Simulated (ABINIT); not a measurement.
# Zero-point renormalisation of the gap of Rb2Te by perturbation theory

Wanted: Fan–Migdal and Debye–Waller terms at the band edges of Rb2Te, and their convergence with the wavevector mesh.

Main program and level: ABINIT 10.8.3; DFT LDA, scalar-relativistic, plane waves, PseudoDojo norm-conserving pseudopotentials.

This is a report of a sequence of runs, with most program output left out.

## 1. The structure

The structure is cubic, space group Fm-3m (No. 225). Conventional cell: a = 8.562 Å, b = 8.562 Å, c = 8.562 Å, α = 90.00°, β = 90.00°, γ = 90.00°. Nearest to Rb lie 4 Te at 3.71 Å. Nearest to Te lie 8 Rb at 3.71 Å. Farther neighbours and most contacts between anions are not listed.

## 2. Relaxation

Band edges move by tens of meV for each per cent of volume, so cell and ions are relaxed before anything is read from the bands.

File relax.abi:

```
# relaxation
ionmov 2
optcell 2
ecutsm 0.5
dilatmx 1.08
ntime 40
tolmxf 2.0d-06
tolvrs 1.0d-14
prtwf 0
prtden 0
chksymtnons 0

# basis, mesh and filling
ecut 41.0
ngkpt 4 4 4
nshiftk 1
shiftk 0.0 0.0 0.0
istwfk *1
occopt 1
nband 17
nstep 100
diemac 9.0
prtebands 0
prtgsr 0

# cell and atoms
acell 3*1.0 Angstrom
rprim 
    -4.28110443 0.0 4.28110443
    0.0 4.28110443 4.28110443
    -4.28110443 4.28110443 0.0
ntypat 2
znucl 37 52
natom 3
typat 1 1 2
xred 
    0.75 0.75 0.75
    0.25 0.25 0.25
    0.0 0.0 0.0
pp_dirpath "./pseudo"
pseudos "Rb.upf, Te.upf"
```

Run with:

```bash
OMP_NUM_THREADS=1 mpirun -n 4 abinit relax.abi > relax.log
```

Run time: 4.7 min. Hardware: 4 MPI ranks of Arm Neoverse N1, shared host; peak memory 0.17 GiB; 19 min of CPU time.

Relaxation path:

| step | energy less that of the first step (eV) | largest force (eV/Å) | volume (Å³) |
| --- | --- | --- | --- |
| 1 | 0.0000 | 0.0000 | 156.93 |
| 2 | -0.0047 | 0.0000 | 156.32 |
| 3 | -0.0660 | 0.0000 | 138.28 |
| 4 | -0.0686 | 0.0000 | 141.54 |
| 5 | -0.0687 | 0.0000 | 141.10 |
| 6 | -0.0687 | 0.0000 | 141.09 |

| conventional cell, symmetrised | before | after | change |
| --- | --- | --- | --- |
| a (Å) | 8.562 | 8.264 | -3.5 % |
| b (Å) | 8.562 | 8.264 | -3.5 % |
| c (Å) | 8.562 | 8.264 | -3.5 % |
| volume (Å³/atom) | 52.31 | 47.03 | -10.1 % |

Final coordinates:

```xyz
3
Lattice="-4.1319 0.0000 4.1319 0.0000 4.1319 4.1319 -4.1319 4.1319 0.0000" Properties=species:S:1:pos:R:3 pbc="T T T"
Rb   -6.1979    6.1979    6.1979
Rb   -2.0660    2.0660    2.0660
Te    0.0000    0.0000    0.0000
```

This step gave:

```
free energy     : -4325.5445 eV
volume per atom : 47.03 Å³
pressure        : 4.90e-6 GPa
```

The cell shrank by 10.1 % in volume.

## 3. Ground state

The ground state, with its potential written out for the Sternheimer part of the self-energy.

File gs.abi:

```
# ground state
tolvrs 1.0d-16
prtden 1
prtwf 1

# basis, mesh and filling
ecut 41.0
ngkpt 4 4 4
nshiftk 1
shiftk 0.0 0.0 0.0
istwfk *1
occopt 1
nband 17
nstep 100
diemac 9.0
prtebands 0
prtgsr 0

# cell and atoms
acell 3*1.0 Angstrom
rprim 
    -4.131922231 0.0 4.131922231
    0.0 4.131922231 4.131922231
    -4.131922231 4.131922231 0.0
ntypat 2
znucl 37 52
natom 3
typat 1 1 2
xred 
    0.75 0.75 0.75
    0.25 0.25 0.25
    0.0 0.0 0.0
pp_dirpath "./pseudo"
pseudos "Rb.upf, Te.upf"

prtpot 1
```

Run with:

```bash
OMP_NUM_THREADS=1 mpirun -n 4 abinit gs.abi > gs.log
```

Run time: 42 s. Hardware: 4 MPI ranks; peak memory 0.14 GiB.

This step gave:

| Property | Result |
| --- | --- |
| pressure | -0.007770 GPa |

The run ends at a pressure of -0.01 GPa.

## 4. Phonons and first-order potentials

Phonons and first-order potentials on the 2×2×2 mesh, with the field response for the long-range dipole terms.

File dfpt.abi:

```
ndtset 4

# common to the responses
getwfk_filepath "gso_WFK"
nqpt 1
kptopt 3
rfphon 1
rfatpol 1 3
rfdir 1 1 1
tolvrs 1.0d-08
prtpot 1
prtwf 0
prepgkk 0

# d/dk
qpt1 0.0 0.0 0.0
kptopt1 2
rfphon1 0
rfelfd1 2
iscf1 -3
tolvrs1 0.0
tolwfr1 1.0d-18
prtwf1 1
prtpot1 0

# zone centre: displacements and field
qpt2 0.0 0.0 0.0
kptopt2 2
rfelfd2 3
getddk2 1

# the other wavevectors
qpt3 0.5 0.0 0.0
qpt4 0.5 0.5 0.0
getwfq_filepath3 "gso_WFK"
getwfq_filepath4 "gso_WFK"

# basis, mesh and filling
ecut 41.0
ngkpt 4 4 4
nshiftk 1
shiftk 0.0 0.0 0.0
istwfk *1
occopt 1
nband 17
nstep 100
diemac 9.0
prtebands 0
prtgsr 0

# cell and atoms
acell 3*1.0 Angstrom
rprim 
    -4.131922231 0.0 4.131922231
    0.0 4.131922231 4.131922231
    -4.131922231 4.131922231 0.0
ntypat 2
znucl 37 52
natom 3
typat 1 1 2
xred 
    0.75 0.75 0.75
    0.25 0.25 0.25
    0.0 0.0 0.0
pp_dirpath "./pseudo"
pseudos "Rb.upf, Te.upf"
```

Run with:

```bash
OMP_NUM_THREADS=1 mpirun -n 4 abinit dfpt.abi > dfpt.log
```

Run time: 25 min. Hardware: 4 MPI ranks; peak memory 0.34 GiB; 1.7 h of CPU time.

ε∞:

```
3.71 0.00 0.00
0.00 3.71 0.00
0.00 0.00 3.71
```

The ε∞ is isotropic, 3.71.

## 5. Bands for the sum, k-mesh 2×2×2

The sum over wavevectors needs wavefunctions at k + q, with a few empty bands.

File nscf2_27.abi:

```
# bands on the mesh of the sum
iscf -2
getden_filepath "gso_DEN"
tolwfr 1.0d-16
nbdbuf 4
prtwf 1

# basis, mesh and filling
ecut 41.0
ngkpt 2 2 2
nshiftk 1
shiftk 0.0 0.0 0.0
istwfk *1
occopt 1
nband 31
nstep 100
diemac 9.0
prtebands 0
prtgsr 0

# cell and atoms
acell 3*1.0 Angstrom
rprim 
    -4.131922231 0.0 4.131922231
    0.0 4.131922231 4.131922231
    -4.131922231 4.131922231 0.0
ntypat 2
znucl 37 52
natom 3
typat 1 1 2
xred 
    0.75 0.75 0.75
    0.25 0.25 0.25
    0.0 0.0 0.0
pp_dirpath "./pseudo"
pseudos "Rb.upf, Te.upf"
```

Run with:

```bash
OMP_NUM_THREADS=1 mpirun -n 4 abinit nscf2_27.abi > nscf2_27.log
```

Wall time 25 s (4 MPI ranks); peak memory 0.1 GiB; 1.7 min of CPU time.

This step gave:

```
gap on the mesh of this run : 1.807 eV
```

## 6. The electron–phonon self-energy, k-mesh 2×2×2, fine mesh 2×2×2

The Fan–Migdal and Debye–Waller terms at the band edges. High empty bands enter by the Sternheimer equation, and the divergence of polar coupling at the zone centre is integrated analytically.

File eph_q2.abi:

```
# electron-phonon self-energy
optdriver 7
eph_task 4
getddb_filepath "merged_DDB"
getdvdb_filepath "merged_DVDB"
getwfk_filepath "nscf2_27o_WFK"
getpot_filepath "gso_POT"
ddb_ngqpt 2 2 2
eph_ngqpt_fine 2 2 2
eph_stern 1
eph_intmeth 1
zcut 0.01 eV
tmesh 0.0 100.0 9
gw_qprange 0
symsigma 1
eph_frohl_ntheta 12
nfreqsp 241
freqspmax 2.4 eV
prtphdos 0
mixprec 1
boxcutmin 1.1
tolwfr 1.0d-14

# basis, mesh and filling
ecut 41.0
ngkpt 2 2 2
nshiftk 1
shiftk 0.0 0.0 0.0
istwfk *1
occopt 1
nband 27
nstep 100
diemac 9.0
prtebands 0
prtgsr 0

# cell and atoms
acell 3*1.0 Angstrom
rprim 
    -4.131922231 0.0 4.131922231
    0.0 4.131922231 4.131922231
    -4.131922231 4.131922231 0.0
ntypat 2
znucl 37 52
natom 3
typat 1 1 2
xred 
    0.75 0.75 0.75
    0.25 0.25 0.25
    0.0 0.0 0.0
pp_dirpath "./pseudo"
pseudos "Rb.upf, Te.upf"
```

File mrgddb.in:

```
merged_DDB
merged
3
dfpto_DS2_DDB
dfpto_DS3_DDB
dfpto_DS4_DDB
```

File mrgdv.in:

```
merged_DVDB
merged
8
dfpto_DS2_POT1
dfpto_DS2_POT7
dfpto_DS3_POT1
dfpto_DS3_POT2
dfpto_DS3_POT7
dfpto_DS3_POT8
dfpto_DS4_POT1
dfpto_DS4_POT7
```

Run with:

```bash
OMP_NUM_THREADS=1 mpirun -n 4 abinit eph_q2.abi > eph_q2.log
```

Wall time 20 s (4 MPI ranks); peak memory 0.13 GiB.

Bands 1 to 17 are filled; E_QP and Z are left blank where the level sits near a pole and the linearised equation fails. Self energy, by row:

| T (K) | k1 | k2 | k3 | band | E_KS (eV) | E_QP (eV) | E_QP - E_KS (eV) | Re Sigma(E_KS) (eV) | Im Sigma(E_KS) (eV) | Z | Fan-Migdal (eV) | Debye-Waller (eV) |
| --- | --- | --- | --- | --- | --- | --- | --- | --- | --- | --- | --- | --- |
| 0 | 0.5 | 0.5 | 0 | 16 | 0.343 | 0.523 | 0.18 | 0.176 | -0.004 | 1.022 | 0.065 | 0.111 |
| 0 | 0.5 | 0.5 | 0 | 17 | 0.343 | 0.523 | 0.18 | 0.176 | -0.004 | 1.022 | 0.065 | 0.111 |
| 0 | 0.5 | 0.5 | 0 | 18 | 3.15 | 2.999 | -0.15 | -0.183 | -0.015 | 0.822 | -0.3 | 0.117 |
| 300 | 0.5 | 0.5 | 0 | 16 | 0.343 | - | - | 0.211 | -0.024 | - | -0.681 | 0.892 |
| 300 | 0.5 | 0.5 | 0 | 17 | 0.343 | - | - | 0.211 | -0.024 | - | -0.681 | 0.892 |
| 300 | 0.5 | 0.5 | 0 | 18 | 3.15 | - | - | -0.176 | -0.069 | - | -1.108 | 0.932 |
| 600 | 0.5 | 0.5 | 0 | 16 | 0.343 | - | - | 0.254 | -0.048 | - | -1.522 | 1.776 |
| 600 | 0.5 | 0.5 | 0 | 17 | 0.343 | - | - | 0.254 | -0.048 | - | -1.522 | 1.776 |
| 600 | 0.5 | 0.5 | 0 | 18 | 3.15 | - | - | -0.169 | -0.136 | - | -2.024 | 1.855 |
| 0 | 0 | 0 | 0 | 15 | 0.025 | 0.174 | 0.149 | 0.158 | -0.001 | 0.945 | 0.098 | 0.06 |
| 0 | 0 | 0 | 0 | 16 | 0.025 | 0.174 | 0.149 | 0.158 | -0.001 | 0.945 | 0.098 | 0.06 |
| 0 | 0 | 0 | 0 | 17 | 0.025 | 0.174 | 0.149 | 0.158 | -0.001 | 0.945 | 0.098 | 0.06 |
| 0 | 0 | 0 | 0 | 18 | 2.15 | 1.979 | -0.171 | -0.172 | 0 | 0.995 | -0.307 | 0.136 |
| 300 | 0 | 0 | 0 | 15 | 0.025 | 0.131 | 0.106 | 0.137 | -0.003 | 0.771 | -0.366 | 0.503 |
| 300 | 0 | 0 | 0 | 16 | 0.025 | 0.131 | 0.106 | 0.137 | -0.003 | 0.771 | -0.366 | 0.503 |
| 300 | 0 | 0 | 0 | 17 | 0.025 | 0.131 | 0.106 | 0.137 | -0.003 | 0.771 | -0.366 | 0.503 |
| 300 | 0 | 0 | 0 | 18 | 2.15 | 1.958 | -0.192 | -0.199 | 0 | 0.965 | -1.252 | 1.053 |
| 600 | 0 | 0 | 0 | 15 | 0.025 | 0.094 | 0.069 | 0.109 | -0.006 | 0.632 | -0.892 | 1.001 |
| 600 | 0 | 0 | 0 | 16 | 0.025 | 0.094 | 0.069 | 0.109 | -0.006 | 0.632 | -0.892 | 1.001 |
| 600 | 0 | 0 | 0 | 17 | 0.025 | 0.094 | 0.069 | 0.109 | -0.006 | 0.632 | -0.892 | 1.001 |
| 600 | 0 | 0 | 0 | 18 | 2.15 | 1.934 | -0.216 | -0.232 | -0.001 | 0.933 | -2.328 | 2.097 |

Non-adiabatic Allen-Heine-Cardona theory, fixed cell. Table of shift of the fundamental gap, on the mass shell by temperature:

| temperature (K) | shift of the fundamental gap, on the mass shell (meV) |
| --- | --- |
| 0 | -348 |
| 100 | -362 |
| 200 | -385 |
| 300 | -410 |
| 400 | -436 |
| 500 | -461 |
| 600 | -486 |
| 700 | -511 |
| 800 | -537 |

## 7. Self-energy, k-mesh 4×4×4, fine mesh 4×4×4

A denser mesh for the sum, with the potentials interpolated from the coarse one.

eph_q4.abi, as its differences from eph_q2.abi of step 6:

```diff
@@ -5,6 +5,6 @@
 getdvdb_filepath "merged_DVDB"
-getwfk_filepath "nscf2_27o_WFK"
+getwfk_filepath "nscf4_27o_WFK"
 getpot_filepath "gso_POT"
 ddb_ngqpt 2 2 2
-eph_ngqpt_fine 2 2 2
+eph_ngqpt_fine 4 4 4
 eph_stern 1
@@ -25,3 +25,3 @@
 ecut 41.0
-ngkpt 2 2 2
+ngkpt 4 4 4
 nshiftk 1
```

Run with:

```bash
OMP_NUM_THREADS=1 mpirun -n 4 abinit eph_q4.abi > eph_q4.log
```

Run time: 37 s. Hardware: 4 MPI ranks; peak memory 0.18 GiB; 2.5 min of CPU time.

Bands 1 to 17 are filled; E_QP and Z are left blank where the level sits near a pole and the linearised equation fails. Self energy, by row:

| T (K) | k1 | k2 | k3 | band | E_KS (eV) | E_QP (eV) | E_QP - E_KS (eV) | Re Sigma(E_KS) (eV) | Im Sigma(E_KS) (eV) | Z | Fan-Migdal (eV) | Debye-Waller (eV) |
| --- | --- | --- | --- | --- | --- | --- | --- | --- | --- | --- | --- | --- |
| 0 | 0.5 | 0.5 | 0 | 16 | 0.343 | 0.425 | 0.082 | 0.099 | -0.003 | 0.826 | -0.022 | 0.12 |
| 0 | 0.5 | 0.5 | 0 | 17 | 0.343 | 0.425 | 0.082 | 0.099 | -0.003 | 0.826 | -0.022 | 0.12 |
| 0 | 0.5 | 0.5 | 0 | 18 | 3.15 | 3.057 | -0.093 | -0.113 | -0.004 | 0.822 | -0.239 | 0.126 |
| 300 | 0.5 | 0.5 | 0 | 16 | 0.343 | - | - | 0.155 | -0.032 | - | -0.881 | 1.036 |
| 300 | 0.5 | 0.5 | 0 | 17 | 0.343 | - | - | 0.155 | -0.032 | - | -0.881 | 1.036 |
| 300 | 0.5 | 0.5 | 0 | 18 | 3.15 | - | - | -0.271 | -0.024 | - | -1.352 | 1.081 |
| 600 | 0.5 | 0.5 | 0 | 16 | 0.343 | - | - | 0.223 | -0.066 | - | -1.84 | 2.063 |
| 600 | 0.5 | 0.5 | 0 | 17 | 0.343 | - | - | 0.223 | -0.066 | - | -1.84 | 2.063 |
| 600 | 0.5 | 0.5 | 0 | 18 | 3.15 | - | - | -0.456 | -0.049 | - | -2.609 | 2.153 |
| 0 | 0 | 0 | 0 | 15 | 0.025 | - | - | 0.067 | -0.012 | - | 0.002 | 0.065 |
| 0 | 0 | 0 | 0 | 16 | 0.025 | - | - | 0.067 | -0.012 | - | 0.002 | 0.065 |
| 0 | 0 | 0 | 0 | 17 | 0.025 | - | - | 0.067 | -0.012 | - | 0.002 | 0.065 |
| 0 | 0 | 0 | 0 | 18 | 2.15 | 2.054 | -0.097 | -0.097 | 0 | 0.992 | -0.244 | 0.146 |
| 300 | 0 | 0 | 0 | 15 | 0.025 | - | - | -0.001 | -0.05 | - | -0.585 | 0.585 |
| 300 | 0 | 0 | 0 | 16 | 0.025 | - | - | -0.001 | -0.05 | - | -0.585 | 0.585 |
| 300 | 0 | 0 | 0 | 17 | 0.025 | - | - | -0.001 | -0.05 | - | -0.585 | 0.585 |
| 300 | 0 | 0 | 0 | 18 | 2.15 | 1.98 | -0.171 | -0.181 | -0.001 | 0.943 | -1.402 | 1.221 |
| 600 | 0 | 0 | 0 | 15 | 0.025 | - | - | -0.083 | -0.095 | - | -1.248 | 1.165 |
| 600 | 0 | 0 | 0 | 16 | 0.025 | - | - | -0.083 | -0.095 | - | -1.248 | 1.165 |
| 600 | 0 | 0 | 0 | 17 | 0.025 | - | - | -0.083 | -0.095 | - | -1.248 | 1.165 |
| 600 | 0 | 0 | 0 | 18 | 2.15 | 1.902 | -0.248 | -0.278 | -0.001 | 0.892 | -2.709 | 2.432 |

Non-adiabatic Allen-Heine-Cardona theory, fixed cell. Table of shift of the fundamental gap, on the mass shell by temperature:

| temperature (K) | shift of the fundamental gap, on the mass shell (meV) |
| --- | --- |
| 0 | -196 |
| 100 | -229 |
| 200 | -281 |
| 300 | -336 |
| 400 | -391 |
| 500 | -445 |
| 600 | -501 |
| 700 | -556 |
| 800 | -612 |

On the mass shell the zero-point shift moves by +152 meV from the mesh before.

## 8. The electron–phonon self-energy, k-mesh 6×6×6, fine mesh 6×6×6

eph_q6.abi, as its differences from eph_q4.abi of step 7:

```diff
@@ -5,6 +5,6 @@
 getdvdb_filepath "merged_DVDB"
-getwfk_filepath "nscf4_27o_WFK"
+getwfk_filepath "nscf6_27o_WFK"
 getpot_filepath "gso_POT"
 ddb_ngqpt 2 2 2
-eph_ngqpt_fine 4 4 4
+eph_ngqpt_fine 6 6 6
 eph_stern 1
@@ -25,3 +25,3 @@
 ecut 41.0
-ngkpt 4 4 4
+ngkpt 6 6 6
 nshiftk 1
```

Run with:

```bash
OMP_NUM_THREADS=1 mpirun -n 4 abinit eph_q6.abi > eph_q6.log
```

It took 73 s on 4 MPI ranks; peak memory 0.22 GiB; 4.9 min of CPU time.

Bands 1 to 17 are filled; E_QP and Z are left blank where the level sits near a pole and the linearised equation fails. Self energy, by row:

| T (K) | k1 | k2 | k3 | band | E_KS (eV) | E_QP (eV) | E_QP - E_KS (eV) | Re Sigma(E_KS) (eV) | Im Sigma(E_KS) (eV) | Z | Fan-Migdal (eV) | Debye-Waller (eV) |
| --- | --- | --- | --- | --- | --- | --- | --- | --- | --- | --- | --- | --- |
| 0 | 0.5 | 0.5 | 0 | 16 | 0.343 | 0.401 | 0.058 | 0.078 | -0.005 | 0.739 | -0.044 | 0.122 |
| 0 | 0.5 | 0.5 | 0 | 17 | 0.343 | 0.401 | 0.058 | 0.078 | -0.005 | 0.739 | -0.044 | 0.122 |
| 0 | 0.5 | 0.5 | 0 | 18 | 3.15 | 3.077 | -0.072 | -0.079 | -0.001 | 0.915 | -0.208 | 0.128 |
| 300 | 0.5 | 0.5 | 0 | 16 | 0.343 | - | - | 0.163 | -0.041 | - | -0.939 | 1.102 |
| 300 | 0.5 | 0.5 | 0 | 17 | 0.343 | - | - | 0.163 | -0.041 | - | -0.939 | 1.102 |
| 300 | 0.5 | 0.5 | 0 | 18 | 3.15 | 3.019 | -0.131 | -0.206 | -0.008 | 0.634 | -1.356 | 1.149 |
| 600 | 0.5 | 0.5 | 0 | 16 | 0.343 | - | - | 0.268 | -0.086 | - | -1.927 | 2.195 |
| 600 | 0.5 | 0.5 | 0 | 17 | 0.343 | - | - | 0.268 | -0.086 | - | -1.927 | 2.195 |
| 600 | 0.5 | 0.5 | 0 | 18 | 3.15 | - | - | -0.355 | -0.016 | - | -2.645 | 2.29 |
| 0 | 0 | 0 | 0 | 15 | 0.025 | 0.045 | 0.019 | 0.03 | -0.006 | 0.652 | -0.036 | 0.066 |
| 0 | 0 | 0 | 0 | 16 | 0.025 | 0.045 | 0.019 | 0.03 | -0.006 | 0.652 | -0.036 | 0.066 |
| 0 | 0 | 0 | 0 | 17 | 0.025 | 0.045 | 0.019 | 0.03 | -0.006 | 0.652 | -0.036 | 0.066 |
| 0 | 0 | 0 | 0 | 18 | 2.15 | 2.08 | -0.07 | -0.071 | 0 | 0.99 | -0.22 | 0.149 |
| 300 | 0 | 0 | 0 | 15 | 0.025 | - | - | -0.048 | -0.023 | - | -0.672 | 0.624 |
| 300 | 0 | 0 | 0 | 16 | 0.025 | - | - | -0.048 | -0.023 | - | -0.672 | 0.624 |
| 300 | 0 | 0 | 0 | 17 | 0.025 | - | - | -0.048 | -0.023 | - | -0.672 | 0.624 |
| 300 | 0 | 0 | 0 | 18 | 2.15 | 1.998 | -0.153 | -0.164 | -0.001 | 0.932 | -1.459 | 1.295 |
| 600 | 0 | 0 | 0 | 15 | 0.025 | - | - | -0.145 | -0.044 | - | -1.388 | 1.244 |
| 600 | 0 | 0 | 0 | 16 | 0.025 | - | - | -0.145 | -0.044 | - | -1.388 | 1.244 |
| 600 | 0 | 0 | 0 | 17 | 0.025 | - | - | -0.145 | -0.044 | - | -1.388 | 1.244 |
| 600 | 0 | 0 | 0 | 18 | 2.15 | 1.914 | -0.236 | -0.271 | -0.001 | 0.874 | -2.85 | 2.58 |

Non-adiabatic Allen-Heine-Cardona theory, fixed cell. The shift of the fundamental gap, on the mass shell by temperature:

| temperature (K) | shift of the fundamental gap, on the mass shell (meV) |
| --- | --- |
| 0 | -149 |
| 100 | -189 |
| 200 | -256 |
| 300 | -327 |
| 400 | -396 |
| 500 | -467 |
| 600 | -539 |
| 700 | -609 |
| 800 | -680 |

On the mass shell the zero-point shift moves by +47 meV from the mesh before.

## 9. Self-energy, k-mesh 8×8×8, fine mesh 8×8×8

eph_q8.abi, as its differences from eph_q6.abi of step 8:

```diff
@@ -5,6 +5,6 @@
 getdvdb_filepath "merged_DVDB"
-getwfk_filepath "nscf6_27o_WFK"
+getwfk_filepath "nscf8_27o_WFK"
 getpot_filepath "gso_POT"
 ddb_ngqpt 2 2 2
-eph_ngqpt_fine 6 6 6
+eph_ngqpt_fine 8 8 8
 eph_stern 1
@@ -25,3 +25,3 @@
 ecut 41.0
-ngkpt 6 6 6
+ngkpt 8 8 8
 nshiftk 1
```

Run with:

```bash
OMP_NUM_THREADS=1 mpirun -n 4 abinit eph_q8.abi > eph_q8.log
```

Run time: 2.3 min. Hardware: 4 MPI ranks; peak memory 0.28 GiB; 9.1 min of CPU time.

Bands 1 to 17 are filled; E_QP and Z are left blank where the level sits near a pole and the linearised equation fails. Self energy, by row:

| T (K) | k1 | k2 | k3 | band | E_KS (eV) | E_QP (eV) | E_QP - E_KS (eV) | Re Sigma(E_KS) (eV) | Im Sigma(E_KS) (eV) | Z | Fan-Migdal (eV) | Debye-Waller (eV) |
| --- | --- | --- | --- | --- | --- | --- | --- | --- | --- | --- | --- | --- |
| 0 | 0.5 | 0.5 | 0 | 16 | 0.343 | 0.39 | 0.047 | 0.07 | -0.006 | 0.672 | -0.054 | 0.123 |
| 0 | 0.5 | 0.5 | 0 | 17 | 0.343 | 0.39 | 0.047 | 0.07 | -0.006 | 0.672 | -0.054 | 0.123 |
| 0 | 0.5 | 0.5 | 0 | 18 | 3.15 | 3.091 | -0.058 | -0.075 | -0.003 | 0.775 | -0.204 | 0.129 |
| 300 | 0.5 | 0.5 | 0 | 16 | 0.343 | 0.446 | 0.103 | 0.174 | -0.064 | 0.591 | -0.964 | 1.138 |
| 300 | 0.5 | 0.5 | 0 | 17 | 0.343 | 0.446 | 0.103 | 0.174 | -0.064 | 0.591 | -0.964 | 1.138 |
| 300 | 0.5 | 0.5 | 0 | 18 | 3.15 | - | - | -0.262 | -0.032 | - | -1.449 | 1.187 |
| 600 | 0.5 | 0.5 | 0 | 16 | 0.343 | 0.504 | 0.161 | 0.305 | -0.138 | 0.529 | -1.962 | 2.267 |
| 600 | 0.5 | 0.5 | 0 | 17 | 0.343 | 0.504 | 0.161 | 0.305 | -0.138 | 0.529 | -1.962 | 2.267 |
| 600 | 0.5 | 0.5 | 0 | 18 | 3.15 | - | - | -0.483 | -0.066 | - | -2.847 | 2.364 |
| 0 | 0 | 0 | 0 | 15 | 0.025 | 0.034 | 0.009 | 0.013 | -0.023 | 0.723 | -0.054 | 0.067 |
| 0 | 0 | 0 | 0 | 16 | 0.025 | 0.034 | 0.009 | 0.013 | -0.023 | 0.723 | -0.054 | 0.067 |
| 0 | 0 | 0 | 0 | 17 | 0.025 | 0.034 | 0.009 | 0.013 | -0.023 | 0.723 | -0.054 | 0.067 |
| 0 | 0 | 0 | 0 | 18 | 2.15 | 2.093 | -0.057 | -0.058 | 0 | 0.987 | -0.207 | 0.15 |
| 300 | 0 | 0 | 0 | 15 | 0.025 | -0.016 | -0.042 | -0.077 | -0.089 | 0.536 | -0.723 | 0.646 |
| 300 | 0 | 0 | 0 | 16 | 0.025 | -0.016 | -0.042 | -0.077 | -0.089 | 0.536 | -0.723 | 0.646 |
| 300 | 0 | 0 | 0 | 17 | 0.025 | -0.016 | -0.042 | -0.077 | -0.089 | 0.536 | -0.723 | 0.646 |
| 300 | 0 | 0 | 0 | 18 | 2.15 | 2.008 | -0.142 | -0.155 | -0.001 | 0.919 | -1.49 | 1.335 |
| 600 | 0 | 0 | 0 | 15 | 0.025 | - | - | -0.191 | -0.169 | - | -1.478 | 1.287 |
| 600 | 0 | 0 | 0 | 16 | 0.025 | - | - | -0.191 | -0.169 | - | -1.478 | 1.287 |
| 600 | 0 | 0 | 0 | 17 | 0.025 | - | - | -0.191 | -0.169 | - | -1.478 | 1.287 |
| 600 | 0 | 0 | 0 | 18 | 2.15 | 1.923 | -0.227 | -0.267 | -0.002 | 0.85 | -2.927 | 2.66 |

Non-adiabatic Allen-Heine-Cardona theory, fixed cell. The shift of the fundamental gap, on the mass shell by temperature:

| temperature (K) | shift of the fundamental gap, on the mass shell (meV) |
| --- | --- |
| 0 | -128 |
| 100 | -173 |
| 200 | -249 |
| 300 | -329 |
| 400 | -409 |
| 500 | -491 |
| 600 | -572 |
| 700 | -653 |
| 800 | -734 |

On the mass shell the zero-point shift moves by +21 meV from the mesh before.

## 10. Bands for the sum, k-mesh 12×12×12

Against step 5, at the same geometry, the k-mesh changes.

nscf12_27.abi, as its differences from nscf2_27.abi of step 5:

```diff
@@ -9,3 +9,3 @@
 ecut 41.0
-ngkpt 2 2 2
+ngkpt 12 12 12
 nshiftk 1
```

The mesh is denser.

Run with:

```bash
OMP_NUM_THREADS=1 mpirun -n 4 abinit nscf12_27.abi > nscf12_27.log
```

Elapsed: 5.4 min, on 4 MPI ranks; peak memory 0.19 GiB; 22 min of CPU time.

[end of part 1 of 2]

[Launcher and loader lines and one remark on files are left out of these logs.]

[Logs are printed without paths, hosts, clocks, repeated set-up lines and the standing remarks that a program may print on its own settings, such as how far it seeks lower states.]

[Hosts, paths, dates, database ids (printed as entryN), source tags and the programs' standing remarks are cut or masked in the printed files.]
